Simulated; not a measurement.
## SiO2: deformation potentials from strained cells

Wanted: volume and shear deformation potentials of SiO2, with elastic constants from the same runs. The cell was relaxed beforehand at this level; its volume lies 7.8 % over that of the starting entry.

Method: DFT PBEsol, scalar-relativistic, plane waves, PAW; PAW set soft_1.

**1. Starting point**

The structure is tetragonal, space group I-42d (No. 122). The conventional cell has a = 4.980 Å, b = 4.980 Å, c = 7.338 Å, α = 90.00°, β = 90.00°, γ = 90.00°. Nearest to Si lie 4 O at 1.62 Å. O has 2 Si at 1.62 Å nearest. Farther neighbours and most contacts between anions are not listed.

**2. Tight relaxation**

The runs that follow take small differences, which need a base closer to rest than an ordinary relaxation gives.

input.yaml

```yaml
crystal:
  lattice:
    - [-2.4902225713, 2.4902225713, 3.6690358154]
    - [2.4902225713, -2.4902225713, 3.6690358154]
    - [2.4902225713, 2.4902225713, -3.6690358154]
  atoms:
    - { symbol: Si, position: [0.0, 0.0, 0.0] }
    - { symbol: Si, position: [0.75, 0.25, 0.5] }
    - { symbol: O, position: [0.9717891287, 0.625, 0.8467891287] }
    - { symbol: O, position: [0.375, 0.2217891287, 0.3467891287] }
    - { symbol: O, position: [0.7782108713, 0.125, 0.1532108713] }
    - { symbol: O, position: [0.875, 0.0282108713, 0.6532108713] }
kpoints:
  mp_grid: { grid: [6, 6, 6] }
hamiltonian:
  xc: pbesol
  pseudopotentials: { kind: paw, paw: { folder: soft_1 }, xc_functional: pbe }
scf:
  occupations: { method: fixed }
output:
  forces: true
  stress: true
  eigenvalues: true
basis:
  ecutwfc: 600.0
relax:
  adjacent_minimum: "off"
  f_tol: 0.001
  max_steps: 60
  cell: { stress_tol: 0.01 }
```

Run with:

```console
$ dft run input.yaml --threads 8 --pin off --max-ram 16384MiB --backend cpu --events-out ev --progress --plain --runs-dir out
```

Numbers of over 12 decimals in the logs are rounded to 6 here.

The program printed:

```text
Engine: dft, aarch64-unknown-linux-gnu
Pseudopotentials: kind: paw
Pseudopotential: Si, paw, valence charge 4, recommended cutoff 420 eV (normal), soft_1/Si.paw
Pseudopotential: O, paw, valence charge 6, recommended cutoff 420 eV (normal), soft_1/O.paw
Functional definition: PBEsol
  exchange = pbesol_x
  correlation = pbesol_c
Crystal: 6 atoms, lattice volume = 91.010 Å³
[...]
cell:  # Å, volume = 91.0236 Å³
    - [-2.490766, 2.490766, 3.667992]
    - [2.490766, -2.490766, 3.667992]
    - [2.490766, 2.490766, -3.667992]
  atoms:
    - { symbol: Si, position: [0, 0, 0] }
    - { symbol: Si, position: [0.75, 0.250000, 0.5] }
    - { symbol: O, position: [0.971714, 0.625000, 0.846714] }
    - { symbol: O, position: [0.375, 0.221714, 0.346714] }
    - { symbol: O, position: [0.778286, 0.125000, 0.153286] }
    - { symbol: O, position: [0.875000, 0.028286, 0.653286] }
[key lines of the parts left out:]
SCF converged after 5 iterations
Free energy (F): -3493.289592 eV
Fermi energy:    0.579316 eV
P = ⅓ Tr σ = -0.0039 GPa (-0.039 kbar)
```

It took 5.7 s on 8 threads of Arm Neoverse V2, shared host; peak memory 0.5 GiB.

Little changed from the start: no atom moved by 0.005 Å and no cell edge by 0.1 %.

Numbers from this step:

```yaml
free_energy: -3493.2896 eV
pressure: -0.003921 GPa
energy_per_atom: -582.2149 eV
volume_per_atom: 15.17 Å³/atom
vbm_k: 0, 0, 0
cbm_k: 0, 0, 0
gap_on_the_ground_state_mesh: 5.819 eV
direct_gap_on_the_ground_state_mesh: 5.819 eV
```

**3. Curvature at the band edges**

Central differences along 13 directions give the curvature at each extremum. Two step lengths are used, which the caption names.

input.yaml

```yaml
crystal:
  lattice:
    - [-2.4907661602, 2.4907661602, 3.6679915824]
    - [2.4907661602, -2.4907661602, 3.6679915824]
    - [2.4907661602, 2.4907661602, -3.6679915824]
  atoms:
    - { symbol: Si, position: [0.0, 0.0, 0.0] }
    - { symbol: Si, position: [0.75, 0.25, 0.5] }
    - { symbol: O, position: [0.9717135009, 0.625, 0.8467135009] }
    - { symbol: O, position: [0.375, 0.2217135009, 0.3467135009] }
    - { symbol: O, position: [0.7782864991, 0.125, 0.1532864991] }
    - { symbol: O, position: [0.875, 0.0282864991, 0.6532864991] }
kpoints:
  mp_grid: { grid: [6, 6, 6] }
hamiltonian:
  xc: pbesol
  pseudopotentials: { kind: paw, paw: { folder: soft_1 }, xc_functional: pbe }
scf:
  occupations: { method: gaussian, width: 0.01 }
  n_extra_bands: 12
output:
  eigenvalues: true
  eigenstates:
    kpoints:
      - [0.0, 0.0, 0.0]
      - [-0.003171342, 0.003171342, 0.003171342]
      - [0.003171342, -0.003171342, 0.003171342]
      - [0.004670232, 0.004670232, -0.004670232]
      - [0.0, 0.0, 0.004484955]
      - [-0.004484955, 0.004484955, 0.0]
      - [0.001059875, 0.00554483, -0.001059875]
      - [-0.00554483, -0.001059875, 0.00554483]
      [... 98 more points cut here ...]
basis:
  ecutwfc: 600.0
checkpoint:
  read: start.run
  write: ck
  compress: false
  write_wavefunctions: false
  write_every: 100000
```

The program printed:

```text
Warning: checkpoint.read: basis.xc_grid differs: saved 2, current 1 (points along each axis for each point of the dense box; where the key is left out runs that use forces, runs that use the stress, dielectric runs by a finite field, finite-displacement phonons, runs of phonons.displacement_patterns under a GGA or a meta-GGA, phonons by method: dfpt, dielectric runs by the response, runs on support functions, runs on [...]
[...]
--- Band table (eV; the first three rows and the last of 30) ---
  k-point 0: bands = [... 12 lower, -0.9442, -0.1175, 0.5794, 0.5794, 6.3989, 9.2481, 11.0014, 11.0014, ... 8 higher]
  k-point 1: bands = [... 12 lower, -1.0149, -0.0702, 0.4976, 0.5024, 6.9696, 9.5750, 10.3328, 10.8234, ... 8 higher]
  k-point 2: bands = [... 12 lower, -0.8383, -0.0877, 0.3132, 0.3474, 8.3041, 10.0603, 10.1551, 10.7329, ... 8 higher]
  k-point 29: bands = [... 12 lower, -0.8847, -0.8847, 0.2611, 0.2611, 9.3907, 9.3907, 10.6924, 10.6924, ... 8 higher]
[key lines of the parts left out:]
SCF converged after 2 iterations
Free energy (F): -3493.289759 eV
Fermi energy:    3.489127 eV
```

It took 5.7 s on 8 threads; peak memory 0.54 GiB; 42 s of CPU time.

Numbers from this step:

```yaml
free_energy: -3493.2898 eV
energy_per_atom: -582.2150 eV
gap: 5.819 eV
gap_on_the_ground_state_mesh: 5.820 eV
direct_gap_on_the_ground_state_mesh: 5.820 eV
least_direct_gap_at_the_extrema: 5.819 eV
```

Principal masses from central differences at 0.008 and 0.03 1/Å; none where several bands meet, where no mass tensor could be fitted or where the gap at the point is too small for a parabola. Band extrema:

```csv
band,point,k1,k2,k3,valleys in the zone,degeneracy,E - E_VBM (eV),direct gap there (eV),m1 (m_e),m2 (m_e),m3 (m_e),DOS mass of one valley (m_e),conductivity mass (m_e),non-parabolicity (1/eV)
conduction,Γ,0,0,0,1,1,5.819,5.819,0.542,0.55,0.55,0.547,0.547,-
valence,Γ,0,0,0,1,2,0,5.819,-,-,-,-,-,-
```

The refined gap is 5.819 eV, within a few meV of the value on the ground-state mesh.

**4. Strained cell: uniform, +0.5 %**

Uniform scaling of the cell gives the volume potentials and the stiffness against it.

The cell differs from the one that the last finished run ended in (a 5.085 → 5.111 Å, b 5.085 → 5.111 Å, c 5.085 → 5.111 Å).

input.yaml

```yaml
crystal:
  lattice:
    - [-2.503219991, 2.503219991, 3.6863315403]
    - [2.503219991, -2.503219991, 3.6863315403]
    - [2.503219991, 2.503219991, -3.6863315403]
  atoms:
    - { symbol: Si, position: [0.0, 0.0, 0.0] }
    - { symbol: Si, position: [0.75, 0.25, 0.5] }
    - { symbol: O, position: [0.9717135009, 0.625, 0.8467135009] }
    - { symbol: O, position: [0.375, 0.2217135009, 0.3467135009] }
    - { symbol: O, position: [0.7782864991, 0.125, 0.1532864991] }
    - { symbol: O, position: [0.875, 0.0282864991, 0.6532864991] }
kpoints:
  mp_grid: { grid: [4, 4, 4] }
hamiltonian:
  xc: pbesol
  pseudopotentials: { kind: paw, paw: { folder: soft_1 }, xc_functional: pbe }
scf:
  occupations: { method: gaussian, width: 0.01 }
  n_extra_bands: 9
output:
  forces: true
  stress: true
  eigenvalues: true
  eigenstates: { kpoints: [[0.0, 0.0, 0.0], [0.0, 0.0, 0.0]] }
  write_potential: true
  volumetric_format: npy
basis:
  ecutwfc: 600.0
relax:
  adjacent_minimum: "off"
  f_tol: 0.002
  max_steps: 30
```

The program printed:

```text
[...]
F+E_penalty+E_count = -3493.28800516 eV   max|allowed force component| = 1.502e-3 eV/Å
  atoms:
    - { symbol: Si, position: [1.154994688317299e-19, 0, 0] }
    - { symbol: Si, position: [0.75, 0.250000, 0.5] }
    - { symbol: O, position: [0.966135, 0.625000, 0.841135] }
    - { symbol: O, position: [0.375, 0.216135, 0.341135] }
    - { symbol: O, position: [0.783865, 0.125, 0.158865] }
    - { symbol: O, position: [0.875, 0.033865, 0.658865] }
[key lines of the parts left out:]
SCF converged after 5 iterations
Free energy (F): -3493.288005 eV
Fermi energy:    3.386110 eV
P = ⅓ Tr σ = -0.3478 GPa (-3.478 kbar)
```

It took 3.3 s on 8 threads; peak memory 0.48 GiB.

The steps of the relaxation:

```csv
step,energy less that of the first step (eV),largest force component (eV/Å)
1,0.0000,0.1564
2,-0.0026,0.1299
3,-0.0085,0.0088
4,-0.0085,0.0015
```

Forces are held to the 8 operations that the run works with; a distortion that breaks them can't arise in this run.

The atoms that moved most (Å):

```csv
atom,dx,dy,dz,length
O6,0.028,0.000,0.000,0.028
O5,0.000,0.028,0.000,0.028
O3,0.000,-0.028,0.000,0.028
O4,-0.028,0.000,0.000,0.028
```

Final coordinates:

```cif
data_structure
_symmetry_space_group_name_H-M 'P 1'
_symmetry_Int_Tables_number 1
_cell_length_a 5.1109
_cell_length_b 5.1109
_cell_length_c 5.1109
_cell_angle_alpha 121.348
_cell_angle_beta 121.348
_cell_angle_gamma 87.681
_cell_volume 92.40
loop_
_atom_site_label
_atom_site_type_symbol
_atom_site_fract_x
_atom_site_fract_y
_atom_site_fract_z
_atom_site_occupancy
Si1 Si 0.00000 0.00000 0.00000 1
Si2 Si 0.75000 0.25000 0.50000 1
O3 O 0.96614 0.62500 0.84114 1
O4 O 0.37500 0.21614 0.34114 1
O5 O 0.78386 0.12500 0.15886 1
O6 O 0.87500 0.03386 0.65886 1
```

A gap read on the k-mesh alone can miss the band edges.

From the run's Fermi level; bands 1 to 16 are filled. Levels at the listed points:

```csv
k1,k2,k3,band 14 (eV),band 15 (eV),band 16 (eV),band 17 (eV),band 18 (eV),band 19 (eV)
0,0,0,-3.53,-2.886,-2.886,2.886,5.776,7.319
0,0,0,-3.53,-2.886,-2.886,2.886,5.776,7.319
```

The pressure is -0.35 GPa.

**5. Strained cell: uniform, -0.5 %**

The opposite sign, so that central differences cancel the even orders.

The cell differs from the one that the last finished run ended in (a 5.111 → 5.060 Å, b 5.111 → 5.060 Å, c 5.111 → 5.060 Å).

input.yaml: that of step 4 with these lines changed.

```diff
@@ -2,5 +2,5 @@
   lattice:
-    - [-2.503219991, 2.503219991, 3.6863315403]
-    - [2.503219991, -2.503219991, 3.6863315403]
-    - [2.503219991, 2.503219991, -3.6863315403]
+    - [-2.4783123294, 2.4783123294, 3.6496516245]
+    - [2.4783123294, -2.4783123294, 3.6496516245]
+    - [2.4783123294, 2.4783123294, -3.6496516245]
   atoms:
```

The program printed:

```text
[...]
Crystal: 6 atoms, lattice volume = 89.665 Å³
Basis set: ecut = 600 eV, 2979 PW (Γ), exchange–correlation on 90×90×90 points (8 copies of the dense FFT grid, shifted against one another)
Bands: 25, of which v1, the nominal top of the filled ones, is band 16 counted from 1 (15 counted from 0)
Symmetry: 8 space group operations
[...]
F+E_penalty+E_count = -3493.28787879 eV   max|allowed force component| = 3.610e-4 eV/Å
  atoms:
    - { symbol: Si, position: [1.1666026751336222e-19, -1.4582533439170274e-19, 0] }
    - { symbol: Si, position: [0.750000, 0.25, 0.500000] }
    - { symbol: O, position: [0.976947, 0.625000, 0.851947] }
    - { symbol: O, position: [0.375000, 0.226947, 0.351947] }
    - { symbol: O, position: [0.773053, 0.125000, 0.148053] }
    - { symbol: O, position: [0.875000, 0.023053, 0.648053] }
[key lines of the parts left out:]
SCF converged after 5 iterations
Free energy (F): -3493.287879 eV
Fermi energy:    3.595973 eV
P = ⅓ Tr σ = 0.3977 GPa (3.977 kbar)
```

Run time: 3.5 s. Hardware: 8 threads; peak memory 0.47 GiB.

Step by step:

```csv
step,energy less that of the first step (eV),largest force component (eV/Å)
1,0.0000,0.1632
2,-0.0025,0.1376
3,-0.0086,0.0084
4,-0.0086,0.0004
```

Forces are held to the 8 operations that the run works with; a distortion that breaks them can't arise in this run.

The atoms that moved most (Å):

```csv
atom,dx,dy,dz,length
O3,0.000,0.026,0.000,0.026
O4,0.026,0.000,0.000,0.026
O6,-0.026,0.000,0.000,0.026
O5,0.000,-0.026,0.000,0.026
```

Final coordinates:

```xyz
6
Lattice="-2.4783 2.4783 3.6497 2.4783 -2.4783 3.6497 2.4783 2.4783 -3.6497" Properties=species:S:1:pos:R:3 pbc="T T T"
Si    0.0000    0.0000    0.0000
Si    0.0000    2.4783    1.8248
O     1.2392    2.9836    2.7372
O     0.5053    1.2392    0.9124
O    -1.2392    1.9730    2.7372
O    -0.5053    3.7175    0.9124
```

From the run's Fermi level; bands 1 to 16 are filled. Levels at the listed points:

```csv
k1,k2,k3,band 14 (eV),band 15 (eV),band 16 (eV),band 17 (eV),band 18 (eV),band 19 (eV)
0,0,0,-3.68,-2.933,-2.933,2.933,5.741,7.704
0,0,0,-3.68,-2.933,-2.933,2.933,5.741,7.704
```

The pressure is 0.40 GPa.

**6. Strained cell: along x, +0.5 %**

A stretch along x gives the potentials and stresses for that axis.

The cell differs from the one that the last finished run ended in (a 5.060 → 5.092 Å, b 5.060 → 5.092 Å, c 5.060 → 5.092 Å, α 121.3 → 121.1°).

input.yaml: that of step 5 with these lines changed.

```diff
@@ -2,5 +2,5 @@
   lattice:
-    - [-2.4783123294, 2.4783123294, 3.6496516245]
-    - [2.4783123294, -2.4783123294, 3.6496516245]
-    - [2.4783123294, 2.4783123294, -3.6496516245]
+    - [-2.503219991, 2.4907661602, 3.6679915824]
+    - [2.503219991, -2.4907661602, 3.6679915824]
+    - [2.503219991, 2.4907661602, -3.6679915824]
   atoms:
```

The program printed:

```text
[...]
Crystal: 6 atoms, lattice volume = 91.479 Å³
Basis set: ecut = 600 eV, 3043 PW (Γ), exchange–correlation on 90×90×90 points (8 copies of the dense FFT grid, shifted against one another)
Bands: 25, of which v1, the nominal top of the filled ones, is band 16 counted from 1 (15 counted from 0)
Symmetry: 4 space group operations
[...]
F+E_penalty+E_count = -3493.28898658 eV   max|allowed force component| = 5.365e-4 eV/Å
  atoms:
    - { symbol: Si, position: [-0.000347215, -0.000347215, 0.0] }
    - { symbol: Si, position: [0.750347, 0.250347, 0.5] }
    - { symbol: O, position: [0.969720, 0.625000, 0.844720] }
    - { symbol: O, position: [0.375, 0.219863, 0.344863] }
    - { symbol: O, position: [0.780280, 0.125000, 0.155280] }
    - { symbol: O, position: [0.875, 0.030137, 0.655137] }
[key lines of the parts left out:]
SCF converged after 4 iterations
Free energy (F): -3493.288987 eV
Fermi energy:    3.455313 eV
P = ⅓ Tr σ = -0.0910 GPa (-0.910 kbar)
```

Wall time 5.3 s (8 threads); peak memory 0.5 GiB; 34 s of CPU time.

Relaxation path:

```csv
step,energy less that of the first step (eV),largest force component (eV/Å)
1,0.0000,0.1398
2,-0.0006,0.0847
3,-0.0014,0.0244
4,-0.0014,0.0006
5,-0.0014,0.0005
```

The run keeps the 4 symmetry operations that it works with, so distortions that break them were not tested.

The relaxed structure:

```xyz
6
Lattice="-2.5032 2.4908 3.6680 2.5032 -2.4908 3.6680 2.5032 2.4908 -3.6680" Properties=species:S:1:pos:R:3 pbc="T T T"
Si    0.0000    0.0000   -0.0025
Si    0.0000    2.4908    1.8365
O     1.2516    2.9626    2.7510
O     0.4749    1.2454    0.9170
O    -1.2516    2.0189    2.7510
O    -0.4749    3.7361    0.9170
```

From the run's Fermi level; bands 1 to 16 are filled. Levels at the listed points:

```csv
k1,k2,k3,band 14 (eV),band 15 (eV),band 16 (eV),band 17 (eV),band 18 (eV),band 19 (eV)
0,0,0,-3.579,-2.905,-2.902,2.902,5.763,7.419
0,0,0,-3.579,-2.905,-2.902,2.902,5.763,7.419
```

The relaxation ends 0.2 meV an atom lower, with a largest force component of 5.4e-4 eV/Å.

**7. Strained cell: along x, -0.5 %**

The same strain reversed: the difference of the two runs gives the linear term.

The cell differs from the one that the last finished run ended in (a 5.092 → 5.079 Å, b 5.092 → 5.079 Å, c 5.092 → 5.079 Å, α 121.1 → 121.6°, γ 87.8 → 87.5°).

input.yaml: that of step 6 with these lines changed.

```diff
@@ -2,5 +2,5 @@
   lattice:
-    - [-2.503219991, 2.4907661602, 3.6679915824]
-    - [2.503219991, -2.4907661602, 3.6679915824]
-    - [2.503219991, 2.4907661602, -3.6679915824]
+    - [-2.4783123294, 2.4907661602, 3.6679915824]
+    - [2.4783123294, -2.4907661602, 3.6679915824]
+    - [2.4783123294, 2.4907661602, -3.6679915824]
   atoms:
```

The program printed:

```text
[...]
Crystal: 6 atoms, lattice volume = 90.569 Å³
Basis set: ecut = 600 eV, 3035 PW (Γ), exchange–correlation on 90×90×90 points (8 copies of the dense FFT grid, shifted against one another)
Bands: 25, of which v1, the nominal top of the filled ones, is band 16 counted from 1 (15 counted from 0)
Symmetry: 4 space group operations
[...]
F+E_penalty+E_count = -3493.28896430 eV   max|allowed force component| = 1.087e-4 eV/Å
  atoms:
    - { symbol: Si, position: [0.00034513, 0.00034513, 0] }
    - { symbol: Si, position: [0.749655, 0.249655, 0.500000] }
    - { symbol: O, position: [0.973626, 0.625000, 0.848626] }
    - { symbol: O, position: [0.375, 0.223486, 0.348486] }
    - { symbol: O, position: [0.776374, 0.125, 0.151374] }
    - { symbol: O, position: [0.875, 0.026514, 0.651514] }
[key lines of the parts left out:]
SCF converged after 3 iterations
Free energy (F): -3493.288964 eV
Fermi energy:    3.525049 eV
P = ⅓ Tr σ = 0.1034 GPa (1.034 kbar)
```

Elapsed: 5.2 s, on 8 threads; peak memory 0.48 GiB.

Step by step:

```csv
step,energy less that of the first step (eV),largest force component (eV/Å)
1,0.0000,0.1451
2,-0.0005,0.0878
3,-0.0014,0.0256
4,-0.0014,0.0001
5,-0.0014,0.0001
```

The run keeps the 4 symmetry operations that it works with, so distortions that break them were not tested.

The relaxed structure:

```xyz
6
Lattice="-2.4783 2.4908 3.6680 2.4783 -2.4908 3.6680 2.4783 2.4908 -3.6680" Properties=species:S:1:pos:R:3 pbc="T T T"
Si    0.0000    0.0000    0.0025
Si    0.0000    2.4908    1.8315
O     1.2392    2.9821    2.7510
O     0.4882    1.2454    0.9170
O    -1.2392    1.9995    2.7510
O    -0.4882    3.7361    0.9170
```

From the run's Fermi level; bands 1 to 16 are filled. Levels at the listed points:

```csv
k1,k2,k3,band 14 (eV),band 15 (eV),band 16 (eV),band 17 (eV),band 18 (eV),band 19 (eV)
0,0,0,-3.635,-2.919,-2.916,2.916,5.754,7.539
0,0,0,-3.635,-2.919,-2.916,2.916,5.754,7.539
```

The relaxation ends 0.2 meV an atom lower, with a largest force component of 1.1e-4 eV/Å.

(Part 1 of 2 ends here.)

[Launcher and loader lines and one remark on files are left out of these logs.]

[Logs are printed without paths, hosts, clocks, repeated set-up lines and the standing remarks that a program may print on its own settings, such as how far it seeks lower states.]

[Hosts, paths, dates, database ids (printed as entryN), source tags and the programs' standing remarks are cut or masked in the printed files.]
